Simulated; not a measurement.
# LiNbO3 (R3c): bands and screening cutoff converge together

Can the band sum of G0W0 be converged at a fixed screening cutoff? A test on LiNbO3 (R3c).

Method: G0W0 on PBE, plane waves, PAW; PAW set soft_1.

Most raw output is cut from this account.

### Step 1. Starting point

It takes space group R3c (No. 161, trigonal). Conventional cell: a = 5.152 Å, b = 5.152 Å, c = 13.869 Å, α = 90.00°, β = 90.00°, γ = 120.00°. Nearest to Li lie 6 O at 2.07 to 2.24 Å. Nb has 6 O at 1.88 to 2.13 Å nearest. Nearest to O lie 2 Nb at 1.88 to 2.13 Å and 2 Li at 2.07 to 2.24 Å. Farther neighbours and most contacts between anions are not listed.

The cell and positions come from the Crystallography Open Database and are kept as given unless a step says otherwise.

### Step 2. 85 empty bands, screening to 50 eV

Now the one-shot GW correction: screening in the RPA, then the self-energy of the levels asked for. This step takes PAW set soft_1 files.

Contents of input.yaml:

```yaml
crystal:
  lattice:
    - [2.5758, 1.4871388234, 4.623]
    - [-2.5758, 1.4871388234, 4.623]
    - [0.0, -2.9742776468, 4.623]
  atoms:
    - { symbol: Li, position: [0.2815, 0.2815, 0.2815] }
    - { symbol: Li, position: [0.7815, 0.7815, 0.7815] }
    - { symbol: Nb, position: [5.5e-05, 5.5e-05, 5.5e-05] }
    - { symbol: Nb, position: [0.500055, 0.500055, 0.500055] }
    - { symbol: O, position: [0.11231, 0.35836, 0.71959] }
    - { symbol: O, position: [0.71959, 0.11231, 0.35836] }
    - { symbol: O, position: [0.35836, 0.71959, 0.11231] }
    - { symbol: O, position: [0.21959, 0.85836, 0.61231] }
    - { symbol: O, position: [0.85836, 0.61231, 0.21959] }
    - { symbol: O, position: [0.61231, 0.21959, 0.85836] }
kpoints:
  mp_grid: { grid: [4, 4, 4] }
hamiltonian:
  xc: pbe
  pseudopotentials: { kind: paw, paw: { folder: soft_1 } }
scf:
  occupations: { method: fixed }
gw:
  n_empty_bands: 85
  ecut_chi: 50
  qp_bands: [v3, c3]
  qp_kpoints: band_edges
  screening: { model: contour_deformation }
```

Run with:

```bash
> dft run input.yaml --threads 3 --pin off --max-ram 92160MiB --backend cuda --events-out ev --progress --plain --runs-dir out --devices 1 --max-vram 13GiB
```

Wall time 17 s (1 × NVIDIA H100 80GB HBM3 (shared by 6 runs) with 3 threads of AMD EPYC 7R13 (Zen 3), shared host); peak memory 1.1 GiB.

This step gave:

```yaml
bands_summed: 119
rpa_eps_infinity_on_this_mesh_eigenvalues: 5.028, 5.241, 5.241
plane_waves_in_the_screening_matrix: 77
q_points_in_the_mesh: 64
g0w0_gap_on_the_mesh: 5.326 eV
k_of_the_valence_top: 0, 0, 0
k_of_the_conduction_bottom: 0, 0.25, -0.5
starting_gap_on_the_mesh: 3.619 eV
z_at_the_valence_top: 0.7438
z_at_the_conduction_bottom: 0.7845
least_direct_g0w0_gap_on_the_computed_points: 5.334 eV
```

The gap on the mesh goes from 3.62 eV to 5.33 eV, a correction of +1.71 eV. Between the two edge states, bare exchange in place of the xc potential would open the gap by 11.05 eV, and correlation takes back 9.34 eV.

### Step 3. 443 empty bands, screening to 50 eV

input.yaml, as its differences from that of step 2:

```diff
@@ -24,3 +24,3 @@
 gw:
-  n_empty_bands: 85
+  n_empty_bands: 443
   ecut_chi: 50
```

Elapsed: 43 s, on 1 × NVIDIA H100 80GB HBM3 (shared by 6 runs) with 3 threads; peak memory 1.5 GiB.

This step gave:

```
bands summed                                 : 477
RPA ε∞ on this mesh (eigenvalues)            : 5.042, 5.254, 5.254
plane waves in the screening matrix          : 77
G0W0 gap on the mesh                         : 5.183 eV
k of the valence top                         : 0, 0, 0
k of the conduction bottom                   : 0, 0.25, -0.5
starting gap on the mesh                     : 3.619 eV
least direct G0W0 gap on the computed points : 5.192 eV
```

Against the run with 4×4×4 mesh, 85 empty bands, screening to 50 eV, PAW set soft_1 files, the gap moves by −0.14 eV.

### Step 4. 241 empty bands, screening to 100 eV

Bands and screening cutoff are moved together, since each hides the error of the other.

input.yaml, as its differences from that of step 3:

```diff
@@ -24,4 +24,4 @@
 gw:
-  n_empty_bands: 443
-  ecut_chi: 50
+  n_empty_bands: 241
+  ecut_chi: 100
   qp_bands: [v3, c3]
```

Wall time 22 s (1 × NVIDIA H100 80GB HBM3 (shared by 6 runs) with 3 threads); peak memory 1.3 GiB.

The G0W0 gap on the mesh is 5.134 eV.

### Step 5. 1253 empty bands, screening to 100 eV

input.yaml, as its differences from that of step 4:

```diff
@@ -24,3 +24,3 @@
 gw:
-  n_empty_bands: 241
+  n_empty_bands: 1253
   ecut_chi: 100
```

Wall time 2.1 min (1 × NVIDIA H100 80GB HBM3 (shared by 6 runs) with 3 threads); peak memory 2.8 GiB.

The G0W0 gap on the mesh is 5.111 eV.

### Step 6. 85 empty bands, screening to 150 eV

input.yaml, as its differences from that of step 5:

```diff
@@ -24,4 +24,4 @@
 gw:
-  n_empty_bands: 1253
-  ecut_chi: 100
+  n_empty_bands: 85
+  ecut_chi: 150
   qp_bands: [v3, c3]
```

Wall time 19 s (1 × NVIDIA H100 80GB HBM3 (shared by 6 runs) with 3 threads); peak memory 1.4 GiB.

The G0W0 gap on the mesh is 5.270 eV.

### Step 7. 443 empty bands, screening to 150 eV

input.yaml, as its differences from that of step 6:

```diff
@@ -24,3 +24,3 @@
 gw:
-  n_empty_bands: 85
+  n_empty_bands: 443
   ecut_chi: 150
```

Wall time 38 s (1 × NVIDIA H100 80GB HBM3 (shared by 6 runs) with 3 threads); peak memory 1.8 GiB; 63 s of CPU time.

The G0W0 gap on the mesh is 5.153 eV.

### Step 8. 787 empty bands, screening to 220 eV

input.yaml, as its differences from that of step 7:

```diff
@@ -24,4 +24,4 @@
 gw:
-  n_empty_bands: 443
-  ecut_chi: 150
+  n_empty_bands: 787
+  ecut_chi: 220
   qp_bands: [v3, c3]
```

Wall time 69 s (1 × NVIDIA H100 80GB HBM3 (shared by 6 runs) with 3 threads); peak memory 2.6 GiB; 2.1 min of CPU time.

The G0W0 gap on the mesh is 5.186 eV.

### Step 9. 241 empty bands, screening to 300 eV

input.yaml, as its differences from that of step 8:

```diff
@@ -24,4 +24,4 @@
 gw:
-  n_empty_bands: 787
-  ecut_chi: 220
+  n_empty_bands: 241
+  ecut_chi: 300
   qp_bands: [v3, c3]
```

Wall time 25 s (1 × NVIDIA H100 80GB HBM3 (shared by 6 runs) with 3 threads); peak memory 3.7 GiB.

The G0W0 gap on the mesh is 5.148 eV.

### Step 10. The grid

Start PBE, 4×4×4 mesh. Times are wall times on 1 × NVIDIA H100 80GB HBM3 (shared by 6 runs) with 3 threads of AMD EPYC 7R13 (Zen 3), shared host, good to a factor of about two.

```csv
cutoff (eV),plane waves at q = 0,bands summed,gap (eV),Σc valence (eV),Σc conduction (eV),time
50,77,119,5.326,4.95,-4.39,17 s
50,77,477,5.183,4.72,-4.76,43 s
100,247,275,5.134,4.73,-4.80,22 s
100,247,1287,5.111,4.57,-4.98,2.1 min
150,453,119,5.270,5.08,-4.32,19 s
150,453,477,5.153,4.55,-4.97,38 s
220,773,821,5.186,4.39,-5.09,69 s
300,1261,275,5.148,4.72,-4.80,25 s
```

### Step 11. Outcome

```json
{
 "119 bands, 50 eV": "5.326 eV",
 "477 bands, 50 eV": "5.183 eV",
 "275 bands, 100 eV": "5.134 eV",
 "1287 bands, 100 eV": "5.111 eV",
 "119 bands, 150 eV": "5.270 eV",
 "477 bands, 150 eV": "5.153 eV",
 "821 bands, 220 eV": "5.186 eV",
 "275 bands, 300 eV": "5.148 eV",
 "estimated limit along the diagonal": "5.23 eV",
 "mesh and start": "4×4×4, PBE"
}
```

In words: At 50 eV, going from 119 to 477 bands moves the gap by −0.14 eV. At 100 eV, going from 275 to 1287 bands moves the gap by −0.02 eV. At 150 eV, going from 119 to 477 bands moves the gap by −0.12 eV. At 119 bands, raising the cutoff from 50 to 150 eV moves it by −0.06 eV. At 477 bands, raising the cutoff from 50 to 150 eV moves it by −0.03 eV. At 275 bands, raising the cutoff from 100 to 300 eV moves it by +0.01 eV. Along the diagonal, where both rise together, the two highest rungs point to 5.23 eV. Gaps are over the mesh's points; an edge off the mesh would be missed. A low cutoff hides what high bands add, so a band series at one cutoff can look settled before the gap is. The many-body steps are scalar-relativistic: spin-orbit coupling is not in them.

[Paths, hosts, dates, memory and timing lines, banners, echoed tables and standing remarks are left out of the program output.]

[Logs are printed without paths, hosts, clocks, repeated set-up lines and the standing remarks that a program may print on its own settings, such as how far it seeks lower states.]

[Runs of the session that timed out or met a known fault of the program may be left out.]

[Cells called generated may have been cut or substituted from an entry of the Crystallography Open Database or the Materials Project.]

[Hosts, paths, dates, database ids (printed as entryN), source tags and the programs' standing remarks are cut or masked in the printed files.]
